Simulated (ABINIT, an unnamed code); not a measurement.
# SnS2 (P-3m1): G0W0 on several meshes in ABINIT, part 2 of 2

How does the mesh move the gap of SnS2 (P-3m1)?

ABINIT 10.8.3; PBE and many-body steps on it, plane waves. Known limits of the many-body steps: not at the basis limit; no spin-orbit coupling; coarse k mesh.

So far. Step 4 (3×3×2): The gap on the mesh goes from 1.88 eV to 2.76 eV, a correction of +0.89 eV. Step 5 (Empty states on the mesh, 6×6×4 mesh, 202 bands): On this mesh the gap is 1.448 eV.

**6. Screening, 6×6×4 mesh, 194 bands, screening to 176.9 eV**

This step: RPA screening on PBE, plane waves, norm-conserving pseudopotentials.

Contents of run.abi:

```
acell 3*1.0 Angstrom
rprim 
  3.645599877581 0.000000028408 0.000000000000
  -1.822799963392 3.157182091815 0.000000000000
  0.000000000000 0.000000000000 5.893400000000
ntypat 2
znucl 50 16
natom 3
typat 1 2 2
xred 
  -0.000000000000 0.000000000000 0.000000000000
  0.333333333333 0.666666666667 0.252241545298
  0.666666666667 0.333333333333 0.747758454702
pp_dirpath "pseudos"
pseudos "Sn.upf, S.upf"
ecut 38
ngkpt 6 6 4
nshiftk 1
shiftk 0 0 0
kptopt 1
chksymbreak 0
istwfk *1
occopt 1
irdwfk 1
optdriver 3
nband 194
ecuteps 6.5
inclvkb 2
awtr 1
symchi 1
indata_prefix "in"
outdata_prefix "out"
tmpdata_prefix "tmp"
```

On the command line:

```console
$ OMP_NUM_THREADS=1 mpirun -n 8 abinit run.abi > log
```

The log of the run:

```text
.Version 10.8.3 of ABINIT. v10.8.2 released Aug 2026.

 Symmetries : space group P-3 m 1 (#164); Bravais hP (primitive hexag.)
[... echo of the input left out ...]
== DATASET  1 ==================================================================
-   mpi_nproc: 8, omp_nthreads: 1 (-1 if OMP is not activated)

--- !DatasetInfo
iteration_state: {dtset: 1, }
dimensions: {natom: 3, nkpt: 24, mband: 194, nsppol: 1, nspinor: 1, nspden: 1, mpw: 5179, }
cutoff_energies: {ecut:  38.0, pawecutdg:  -1.0, }
electrons: {nelect:   3.40000000E+01, charge:   0.00000000E+00, occopt:   1.00000000E+00, tsmear:   1.00000000E-02, }

 SCREENING: Calculation of the susceptibility and dielectric matrices

 Based on a program developped by R.W. Godby, V. Olevano, G. Onida, and L. Reining.
 Incorporated in ABINIT by V. Olevano, G.-M. Rignanese, and M. Torrent.
.Using double precision arithmetic ; gwpc =  8

[... cell and pseudopotentials left out ...]
--------------------------------------------------------------------------------

 ==== K-mesh for the wavefunctions ====
 Number of points in the irreducible wedge :    24
[... list of points left out ...]
 Together with 12 symmetry operations and time-reversal symmetry
 yields   144 points in the full Brillouin Zone.

 ==== Q-mesh for the screening function ====
 Number of points in the irreducible wedge :    24
[... list of points left out ...]
 Together with 12 symmetry operations and time-reversal symmetry
 yields   144 points in the full Brillouin Zone.

 setmesh: FFT mesh size selected  =    24x   24x   45
          total number of points  =        25920

 vcoul_init : cutoff-mode = AUXILIARY_FUNCTION
 q-points for optical limit:   1
     1)      0.000010    0.000020    0.000030

- screening: taking advantage of time-reversal symmetry
- Maximum band index for partially occupied states nbvw = 17
- Remaining bands to be divided among processors   nbcw = 177
- Number of bands treated by each node ~22

 Number of electrons calculated from density =   34.0000; Expected =   34.0000
 average of density, n =  0.074276
 r_s =    1.4758
 omega_plasma =   26.2893 [eV]

 calculating chi0 at frequencies [eV] :
  1    0.000000E+00    0.000000E+00
  2    0.000000E+00    2.628933E+01

--------------------------------------------------------------------------------
  q-point number  1        q = ( 0.000000, 0.000000, 0.000000) [r.l.u.]
--------------------------------------------------------------------------------
[... chi0 elements left out ...]
 For q-point:  0.000010 0.000020 0.000030
  dielectric constant =   7.9098
  dielectric constant without local fields =   9.4498

  Average fulfillment of the sum rule on Im[epsilon] for q-point    1 :     75.03  [%]
[... wings left out ...]
  q-point number  2        q = ( 0.166667, 0.000000, 0.000000) [r.l.u.]
--------------------------------------------------------------------------------
[... chi0 elements left out ...]
  Average fulfillment of the sum rule on Im[epsilon] for q-point    2 :     83.21  [%]

 [... 22 further q-points ...]
```

This step gave:

* ε∞ with local fields, on this mesh, along the program's q direction: 7.910
* the same without local fields: 9.450
* plasma frequency: 26.29 eV
* plane waves in the screening matrix: 373

**7. 6×6×4**

This step: G0W0 on PBE, plane waves, norm-conserving pseudopotentials.

run.abi, as its differences from that of step 6:

```diff
@@ -24,8 +24,17 @@
 irdwfk 1
-optdriver 3
+optdriver 4
 nband 194
+gwcalctyp 0
+ecutsigx 38
+symsigma 1
+nkptgw 2
+kptgw 
+  0.0000000000 0.0000000000 0.0000000000
+  0.5000000000 0.0000000000 0.2500000000
+bdgw 
+  15 19
+  16 19
 ecuteps 6.5
-inclvkb 2
-awtr 1
-symchi 1
+irdscr 1
+ppmodel 1
 indata_prefix "in"
```

The log of the run:

```text
.Version 10.8.3 of ABINIT. v10.8.2 released Aug 2026.

 Symmetries : space group P-3 m 1 (#164); Bravais hP (primitive hexag.)
[... echo of the input left out ...]
== DATASET  1 ==================================================================
-   mpi_nproc: 8, omp_nthreads: 1 (-1 if OMP is not activated)

--- !DatasetInfo
iteration_state: {dtset: 1, }
dimensions: {natom: 3, nkpt: 24, mband: 194, nsppol: 1, nspinor: 1, nspden: 1, mpw: 5179, }
cutoff_energies: {ecut:  38.0, pawecutdg:  -1.0, }
electrons: {nelect:   3.40000000E+01, charge:   0.00000000E+00, occopt:   1.00000000E+00, tsmear:   1.00000000E-02, }

 SIGMA: Calculation of the GW corrections

 Based on a program developped by R.W. Godby, V. Olevano, G. Onida, and L. Reining.
 Incorporated in ABINIT by V. Olevano, G.-M. Rignanese, and M. Torrent.
.Using double precision arithmetic ; gwpc =  8

[... cell and pseudopotentials left out ...]
--------------------------------------------------------------------------------

 ==== K-mesh for the wavefunctions ====
 Number of points in the irreducible wedge :    24
[... list of points left out ...]
 Together with 12 symmetry operations and time-reversal symmetry
 yields   144 points in the full Brillouin Zone.

 ==== Q-mesh for screening function ====
 Number of points in the irreducible wedge :    24
[... list of points left out ...]
 Together with 12 symmetry operations and time-reversal symmetry
 yields   144 points in the full Brillouin Zone.

 vcoul_init : cutoff-mode = AUXILIARY_FUNCTION
 q-points for optical limit:   1
     1)      0.000010    0.000020    0.000030
 setmesh: FFT mesh size selected  =    36x   36x   64
          total number of points  =        82944

 Number of electrons calculated from density =   34.0000; Expected =   34.0000
[...]
number of omega for Sigma on real axis              0
 max omega for Sigma on real axis  [eV]           0.00
 zcut for avoiding poles [eV]                     0.10

 EPSILON^-1 parameters (SCR file):
 dimension of the eps^-1 matrix on file            373
 dimension of the eps^-1 matrix used               373
 number of plane-waves for wavefunctions          5179
 number of bands                                   194
 number of q-points in IBZ                          24
 number of frequencies                               2
 number of real frequencies                          1
 number of imag frequencies                          1

 matrix elements of self-energy operator (all in [eV])

 Perturbative Calculation

--- !SelfEnergy_ee
iteration_state: {dtset: 1, }
kpoint     : [   0.000,    0.000,    0.000, ]
spin       : 1
KS_gap     :    1.925
QP_gap     :    2.920
Delta_QP_KS:    0.995
data: !SigmaeeData |
     Band     E0 <VxcDFT>   SigX SigC(E0)      Z dSigC/dE  Sig(E)    E-E0       E
       15   4.422 -13.611 -16.178   1.703   0.768  -0.302 -14.274  -0.663   3.759
       16   4.422 -13.611 -16.178   1.703   0.768  -0.302 -14.274  -0.663   3.759
       17   4.746 -13.496 -16.306   1.836   0.768  -0.302 -14.243  -0.747   3.999
[...]
--- !SelfEnergy_ee
iteration_state: {dtset: 1, }
kpoint     : [   0.500,    0.000,    0.250, ]
spin       : 1
KS_gap     :    1.892
QP_gap     :    2.823
Delta_QP_KS:    0.931
data: !SigmaeeData |
     Band     E0 <VxcDFT>   SigX SigC(E0)      Z dSigC/dE  Sig(E)    E-E0       E
[...]
18   6.194 -12.622  -9.147  -3.189   0.795  -0.257 -12.395   0.227   6.421
       19   9.332 -10.782  -6.351  -4.192   0.804  -0.244 -10.590   0.192   9.524

== END DATASET(S) ==============================================================
================================================================================

 -outvars: echo values of variables after computation  --------
           etotal      0.0000000000E+00
            nband         194
             nkpt          24
          spgroup         164
 [... the other variables as echoed above ...]

 Calculation completed.
```

This step gave:

- G0W0 gap on the points computed: 2.422 eV
- starting gap on the mesh: 1.448 eV
- k of the valence top: 0, 0, 0
- k of the conduction bottom: 0.5, 0, 0.25
- Z at the valence top: 0.768
- Z at the conduction bottom: 0.795
- least direct G0W0 gap on the computed points: 2.823 eV

Against G0W0 in ABINIT (3×3×2 mesh, 194 bands, screening to 176.9 eV, Godby-Needs plasmon pole), the gap moves by −0.342 eV.

**8. The runs together**

```csv
run,mesh,bands,screening cutoff (eV),DFT gap (eV),gap on the mesh (eV),direct (eV),ε∞ used
3×3×2,3×3×2,194,176.9,1.876,2.764,2.834,11.39
6×6×4,6×6×4,194,176.9,1.448,2.422,2.823,7.91
```

**9. Summary of results**

| Property | Result |
| --- | --- |
| 3×3×2 | 2.764 eV |
| 6×6×4 | 2.422 eV |
| known limits | not at the basis limit; no spin-orbit coupling; coarse k mesh |

What this shows: 6×6×4: −0.342 eV against 3×3×2, −0.428 eV of it in the start. Bands and cutoff are finite, so the gap is not at the basis limit. The miss can reach some tenths of an eV and take either sign; the mesh is an error of its own. In the G0W0 runs levels were corrected at 2 k points alone, so a gap called «on the mesh» is the least over those, and an edge elsewhere would be missed. A denser mesh or path gives a starting gap of 1.38 eV: the GW mesh misses a band edge, so its gaps are not the fundamental one. The 3×3×2 mesh is coarse for this cell, which bears on the long-range parts of exchange and screening. The many-body steps are scalar-relativistic: spin-orbit coupling is not in them.

[Paths, hosts, dates, memory and timing lines, banners, echoed tables and standing remarks are left out of the program output.]

[Logs are printed without paths, hosts, clocks, repeated set-up lines and the standing remarks that a program may print on its own settings, such as how far it seeks lower states.]

[Runs of the session that timed out or met a known fault of the program may be left out.]

[Hosts, paths, dates, database ids (printed as entryN), source tags and the programs' standing remarks are cut or masked in the printed files.]

[G0W0 gaps are taken among the corrected bands and points alone; a level outside them can change the order at an edge.]

[Where the unnamed code stands beside ABINIT at settings called matched, ABINIT's density can come from a denser mesh and the files from another edition; pairs whose starting gaps differed by over 0.03 eV were left out, so agreement reads better than it is.]
